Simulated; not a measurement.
# Charge state +1 of V_Y in YF3 (Pnma), part 2 of 2

Aim: the structure, spin and electronic states of V_Y in YF3 (Pnma) with charge +1. The model is a cell of 64 host atoms with 1 Y taken out.

Plane-wave PAW DFT, PBEsol; relaxation and single points of a defect supercell at fixed charge in a uniform background.

So far. Step 2 (Relaxation, PBEsol): After 100 cycles the residual stands at 0.47, against 1.1 at cycle 51 and a least value of 0.077. The cap of 100 cycles in the input ended the loop.

## (4) Single point on the relaxed structure

Level of this step: plane-wave PAW DFT, PBEsol; single point of a charged defect supercell on the structure relaxed with PBEsol.

The relaxed structure is kept and the sampling changed to a 2×2×2 shifted mesh. This run also reports how far each state near the gap is spread.

The sampling is now a 2×2×2 shifted mesh.

qp1.point/input.yaml reads:

```yaml
crystal:
  checkpoint: "../qp1.relax_smeared.run"
  host: checkpoint
total_charge: 1
basis:
  ecutwfc: 420
  xc_grid: 2
hamiltonian:
  xc: pbesol
kpoints:
  mp_grid: { grid: [2, 2, 2], shift: [0.5, 0.5, 0.5] }
scf:
  occupations: { method: fermi_dirac, width: 0.01 }
  max_iter: 100
output:
  forces: true
  eigenvalues: true
  charged_corrections:
    epsilon: [2.82, 2.74, 2.68]
    static_epsilon: [10.04, 9.91, 15.72]
    defect_position: [0.559549, 0.690451, 0.719327]
  eigenstates: { localisation: true }
  populations: true
  band_densities: [{ bands: [v1, v1] }, { bands: [c1, c1] }]
  write_density: true
  write_potential: true
  volumetric_format: npy
  elf: true
checkpoint:
  read: "../qp1.relax_smeared.run"
  write: "../qp1.point.run"
  compress: false
  write_wavefunctions: false
  write_every: 100000
```

On the command line:

```console
$ dft run input.yaml --threads 8 --pin off --max-ram 14131MiB --backend cpu --events-out ev --progress --plain --runs-dir out
```

Numbers of over 12 decimals in the logs are rounded to 6 here.

The program printed:

```text
[...]
crystal.checkpoint: the structure is that of <dir>, a `relax` run, at its step 6: its result, under pbesol at a charge of 1 e; 63 atoms read, 0 with a starting moment; crystal.structure_sha256 for this input is
[...]
Crystal: 63 atoms, lattice volume = 756.720 Å³
Basis set: ecut = 420 eV, 14795 PW (Γ), exchange–correlation on 128×128×120 points (8 copies of the dense FFT grid, shifted against one another)
Bands: 313, of which v1, the nominal top of the filled ones, is band 250 counted from 1 (249 counted from 0)
Symmetry: 1 space group operations
[...]
k-points: 4 of 8 (time reversal used)
[...]
Stability of the state it starts from, as read at its close in the unpolarized treatment: not read negative (Ritz values of 1 − χ₀K, real part plus size of imaginary part, from 1.1 to 1.2, by its mixing steps under no symmetry)
[...]
iter 1 solved again at ethr=2.77e-5 eV; its pass at ethr=3.10e-3 eV (dr2=1.39e-1 eV) is discarded
[...]
SCF iter  27: F=-95463.887815 eV  HF=-95463.887815 eV  |F-HF|=6.70e-8  |Δ(HF+E_count)|=   7.80e-9  Δρ=3.47e-6  dr2=8.78e-8  ethr=2.00e-11  ⟨swp⟩=6.0  Hψ=6613  notcnv=0
SCF 1 converged in 27 iterations: F = -95463.887815 eV  dr2 = 8.78e-8
[...]
SCF converged after 27 iterations
Free energy (F): -95463.887815 eV
[...]
Internal energy: -95463.847696 eV  (E = F + TS)
E sigma→0 (E₀):  -95463.867755 eV
Entropy (-TS):   -0.040118 eV (-0.637 meV/atom)
Fermi energy:    4.788286 eV
[...]
--- Forces (eV/Å), atoms counted from 1 ---
  atom   1  Y     -0.01471463     0.04100826     0.00490894
  atom   2  Y      0.02764405     0.02785111    -0.02242807
  [... 19 atoms left out ...]
  atom  22  F     -0.00749584    -0.00509811     0.00821464
  [... 15 atoms left out ...]
  atom  38  Y      0.00671718    -0.01203668     0.00672806
  [... 2 atoms left out ...]
  atom  41  F      0.00724995    -0.00749716    -0.01211558
  [... 2 atoms left out ...]
  atom  44  F     -0.03656569    -0.02876320    -0.00806414
  [... 1 atom left out ...]
  atom  46  F      0.01119594     0.02792974     0.03627876
  [... 1 atom left out ...]
  atom  48  F     -0.00940509    -0.01796226     0.01712777
  [... 4 atoms left out ...]
  atom  53  F     -0.00608104    -0.00529872     0.00085398
  [... 3 atoms left out ...]
  atom  57  F      0.00801496    -0.00037285     0.00360340
  [... 3 atoms left out ...]
  atom  61  F      0.00208204    -0.01838112     0.01650602
  [... 1 atom left out ...]
  atom  63  F      0.01023951     0.04966305    -0.01852658
  max |Σ_I F_I| component: 9.40e-5 eV/Å
[...]
F Makov-Payne    = n/a  (the rows are of the electrons' constant alone; dft place-levels tells what screens the charge)
[...]
--- Band table (eV) ---
[...]
[... further k-points left out ...]
--- Löwdin populations: 63 sites ---
  site symbol       q [e]
     0      Y      9.6180
     1      Y      9.6221
  [... 19 atoms left out ...]
    21      F      7.3412
  [... 15 atoms left out ...]
    37      Y      9.6149
  [... 2 atoms left out ...]
    40      F      7.3164
  [... 2 atoms left out ...]
    43      F      7.3014
  [... 1 atom left out ...]
    45      F      7.3111
  [... 1 atom left out ...]
    47      F      7.3287
  [... 4 atoms left out ...]
    52      F      7.3233
  [... 3 atoms left out ...]
    56      F      7.3178
  [... 3 atoms left out ...]
    60      F      7.3031
  [... 1 atom left out ...]
    62      F      7.3094
  spilling = 0.002518 (of n_electrons = 500.000000)
--- Band densities, each state counted as filled ---
  window                                       electrons  max residual (eV)  cut levels
  bands: [v1, v1]                               2.000000             7.9e-9           0
  bands: [c1, c1]                               2.000000             9.3e-9           0
```

Wall time 72 s (8 threads of Arm Neoverse V1, shared host); peak memory 4.4 GiB.

Under PBEsol at a 2×2×2 shifted mesh the largest force component on this structure is 0.05 eV/Å.

From eigenstates.tsv, first k-point; energies on the run's zero. The participation number counts the atoms that a state is spread over, of 63; bands count from 0.

| spin | band | energy (eV) | occupation | participation | largest share on | share |
| --- | --- | --- | --- | --- | --- | --- |
| both | 246 | 4.745 | 1.98 | 24.0 | F46 | 0.09 |
| both | 247 | 4.750 | 1.96 | 23.8 | F53 | 0.10 |
| both | 248 | 4.758 | 1.91 | 25.9 | F48 | 0.08 |
| both | 249 | 4.777 | 1.53 | 26.8 | F41 | 0.08 |
| both | 250 | 4.796 | 0.64 | 21.1 | F53 | 0.09 |
| both | 251 | 4.804 | 0.35 | 20.8 | F61 | 0.10 |
| both | 252 | 12.948 | 0.00 | 22.1 | Y1 | 0.11 |
| both | 253 | 13.009 | 0.00 | 13.8 | Y3 | 0.22 |
| both | 254 | 13.041 | 0.00 | 20.9 | Y2 | 0.13 |
| both | 255 | 13.093 | 0.00 | 27.2 | Y36 | 0.09 |
| both | 256 | 13.175 | 0.00 | 25.3 | Y6 | 0.10 |

Löwdin populations of the atoms near the centre, and their excess over far atoms of the same element, which can also hold differences between inequivalent host sites (the log counts sites from 0):

| atom | distance from the centre (Å) | electrons | excess |
| --- | --- | --- | --- |
| F44 | 2.30 | 7.301 | -0.100 |
| F61 | 2.31 | 7.303 | -0.098 |
| F63 | 2.33 | 7.309 | -0.092 |
| F46 | 2.36 | 7.311 | -0.090 |
| F53 | 2.45 | 7.323 | -0.078 |
| F57 | 2.49 | 7.318 | -0.083 |
| F41 | 2.50 | 7.316 | -0.085 |
| F48 | 2.57 | 7.329 | -0.072 |

Valence density in the ab plane at fractional z = 0.719, through the centre, with atoms of Y and F within 0.45 Å of it. It is the smooth field of the valence electrons, not physical close to the nuclei.

Values in units of 1e0 e/Å³, 13 rows by 16 columns, each cell a mean:
```
0.6 4.8 3.6 0.3 0.2 0.6 0.5 0.1 0.0 0.0 0.1 0.1 0.1 0.1 0.2 0.2
0.4 1.0 0.8 0.2 0.2 1.2 1.1 0.2 0.0 0.1 0.2 0.4 0.2 0.2 1.1 1.2
0.6 0.1 0.1 0.0 0.1 0.2 0.2 0.1 0.0 0.0 0.1 0.2 0.1 0.4 1.9 2.3
0.4 1.0 0.8 0.1 0.0 0.0 0.0 0.0 0.0 0.0 0.0 0.1 0.4 0.7 0.6 0.6
0.6 6.5 6.1 0.5 0.1 0.1 0.1 0.0 0.0 0.0 0.0 0.1 2.1 5.2 1.0 0.1
0.2 1.4 1.6 0.2 0.1 0.3 0.4 0.1 0.0 0.1 0.1 0.1 0.7 1.7 0.5 0.1
0.0 0.1 0.1 0.1 0.1 0.2 0.3 0.1 0.2 1.3 1.3 0.2 0.1 0.1 0.1 0.0
0.1 0.1 0.2 0.3 0.1 0.1 0.4 0.5 0.5 3.3 4.0 0.5 0.1 0.4 0.6 0.2
0.2 0.2 0.3 0.5 0.2 0.3 1.8 2.3 0.8 0.4 0.5 0.1 0.1 0.5 1.0 0.4
1.8 1.9 0.5 0.2 0.2 0.3 1.1 1.5 0.6 0.2 0.2 0.0 0.0 0.1 0.2 0.5
3.2 3.5 1.3 0.5 2.9 2.5 0.4 0.2 0.5 3.7 3.2 0.3 0.0 0.1 0.1 0.7
1.1 1.4 0.5 0.4 2.9 2.8 0.3 0.1 0.5 4.6 4.7 0.5 0.1 0.2 0.4 0.3
0.3 1.0 0.7 0.1 0.2 0.2 0.1 0.0 0.1 0.3 0.3 0.1 0.1 0.3 0.5 0.2
```
Columns run along a (9.3 Å), rows up along b (9.3 Å). Atoms in or near the plane, at fractional coordinates: Y at (0.06, 0.19), F at (0.30, 0.14), F at (0.82, 0.63), F at (0.11, 0.64), F at (0.61, 0.14), F at (0.11, 0.95), F at (0.62, 0.43).

ELF in the ab plane at fractional z = 0.719, through the centre, with atoms of Y and F within 0.45 Å of it. It is the smooth field of the valence electrons, not physical close to the nuclei.

Ten even steps from '_' (0.00) to '@' (0.86), each cell a mean:
```
==%%%%%%@@==__..--====::____________________..::..__
--%%@@%%@@++__--**%%##==..________::==--..____....__
..==%%%%##--__==##@@%%**..______..==**++::__::**##++
++..::==--____--**%%%%++..______..++**++::..**@@@@@@
%%..__________..::--==::________..--==--__..**@@@@@@
++....::..__________________________________--##@@@@
..==##%%**::__________________________::++++--::====
--%%@@%%@@**..______________________::**@@@@%%++..__
==@@%%##@@##..____....______________--##@@%%@@%%--__
--%%@@%%@@**..__::==++--..__________..**@@@@@@%%--__
..==####**--__..==**##++::____::::..__::**####++..__
____..::..______--****==..__==####++::__......______
__________..____..::::..__::##@@@@%%++..____......__
______..--++--..____..::..::##@@%%@@##..__::++**==..
______::**##**::__::**%%**::==%%@@%%**..__++%%%%**::
______::**##**::..++@@@@@@**::==****--__..++%%%%##--
::==--..::==::____++@@@@@@%%::__....______::++**==..
%%@@@@**..____....::##@@@@**........________......--
@@##%%@@==..==##**--::====..--####**::__________..##
@@**##@@++::%%@@@@%%--____--%%@@%%@@**..________..%%
@@@@@@%%----%%%%%%@@**____++@@%%##@@##..____......==
--****--__::##@@@@%%++____--%%@@%%@@**..__--++++--..
__..::::..__::++++==..____..==##%%**--____==####**..
..**%%%%##::__________________......______--****==..
```
Columns run along a (9.3 Å), rows up along b (9.3 Å). Atoms in or near the plane, at fractional coordinates: Y at (0.06, 0.19), F at (0.30, 0.14), F at (0.82, 0.63), F at (0.11, 0.64), F at (0.61, 0.14), F at (0.11, 0.95), F at (0.62, 0.43).

Electrostatic potential energy in the ab plane at fractional z = 0.719, through the centre, with atoms of Y and F within 0.45 Å of it. With pseudopotentials it is smooth inside the atoms' cores, unlike the true potential.

Ten even steps from '0' (-37 eV) to '9' (15 eV), each cell a mean:
```
85115999889999999999999888
86115998868999999999988777
78768999756999999999986434
47899999878999999999874101
37899999999999999999874000
57899999999999999999986312
78789999999999999999987656
86215999999999999999635888
95002899999999999999302799
97314999999999999999623899
99888999999999999999988999
99999999999999998999999999
99999999998889843699999999
99999999887778720389988999
99999899864346743599998789
88889898751004788999997688
66678998751003789999999887
20147898863124789999999885
00015888787667878999999873
00005862268888621599999873
10026851149999500289999985
64467884479999831489999987
88788999999999988999999898
98668999999999999999999999
```
Columns run along a (9.3 Å; values clipped at the 3rd and 97th percentile), rows up along b (9.3 Å). Atoms in or near the plane, at fractional coordinates: Y at (0.06, 0.19), F at (0.30, 0.14), F at (0.82, 0.63), F at (0.11, 0.64), F at (0.61, 0.14), F at (0.11, 0.95), F at (0.62, 0.43).

From the caveats of place-levels on the PBEsol run of this state at a 2×2×2 shifted mesh, each cut to its opening words:

- charge +1: it parts from the run at its places by a charge that spreads by about 4.1 Å along one vector (1.5 Å or more is wide), by its potential at epsilon [2.82, 2.74, [...]
- charge +1: the far atoms show a dipole or second moment of the defect's charge, for which the correction takes or leaves out 0.103 eV: further moments aren't read, and [...]

## (5) Summary of results

```yaml
charge: +1
total_moment: none, the run has no spin polarisation
energy_over_the_lowest_state_of_this_charge_uncorrected: 0.47 eV
energy_gained_in_the_first_finished_relaxation_of_this_state_as_set_up: 1.06 eV, from the randomly displaced start
largest_displacement_from_the_ideal_sites: 0.31 Å
atoms_nearest_to_the_centre: F 2.30, F 2.31, F 2.33, F 2.36, F 2.45, F 2.49, F 2.50 Å
states_at_the_filling_edge: filled in part
```

**Reading.** At charge +1 the cell relaxes by 1.06 eV from its start (a figure that depends in part on that start) in its first finished relaxation; after the last one (PBEsol) atoms stand up to 0.31 Å from the ideal sites. place-levels (PBEsol) holds charge +1 at 2 μB (lowest) and 0 μB (0.38 eV over the lowest), and puts (+1/0) at -0.01 eV (with band filling) above the valence top, with a gap of 7.89 eV. Another run of this charge, with another spin or start, lies 0.47 eV lower under PBEsol at a 2×2×2 shifted mesh, so this is not the ground state. The energy fell by 1.057 eV from the randomly displaced start; against the sites as typed, F48 ends farthest off, by 0.31 Å, once the mean shift is taken out. Under PBEsol at a 2×2×2 shifted mesh, some levels at the filling edge are filled in part, under a smearing of 0.01 eV. Fixed occupations did not converge here, and a width of 0.01 eV did. Keep in mind: the images are only 8.7 Å apart; PBEsol makes the gap too small and tends to spread out bound carriers.

[Logs are printed without paths, hosts, clocks, repeated set-up lines and the standing remarks that a program may print on its own settings, such as how far it seeks lower states.]

[Hosts, paths, dates, database ids (printed as entryN), source tags and the programs' standing remarks are cut or masked in the printed files.]

[A defect's name tells the site on which it was built; relaxed atoms can leave that site.]

[For some hosts the program warned that the k-mesh of the response run may be too coarse for force constants and the static dielectric constant; such warnings are not shown here.]
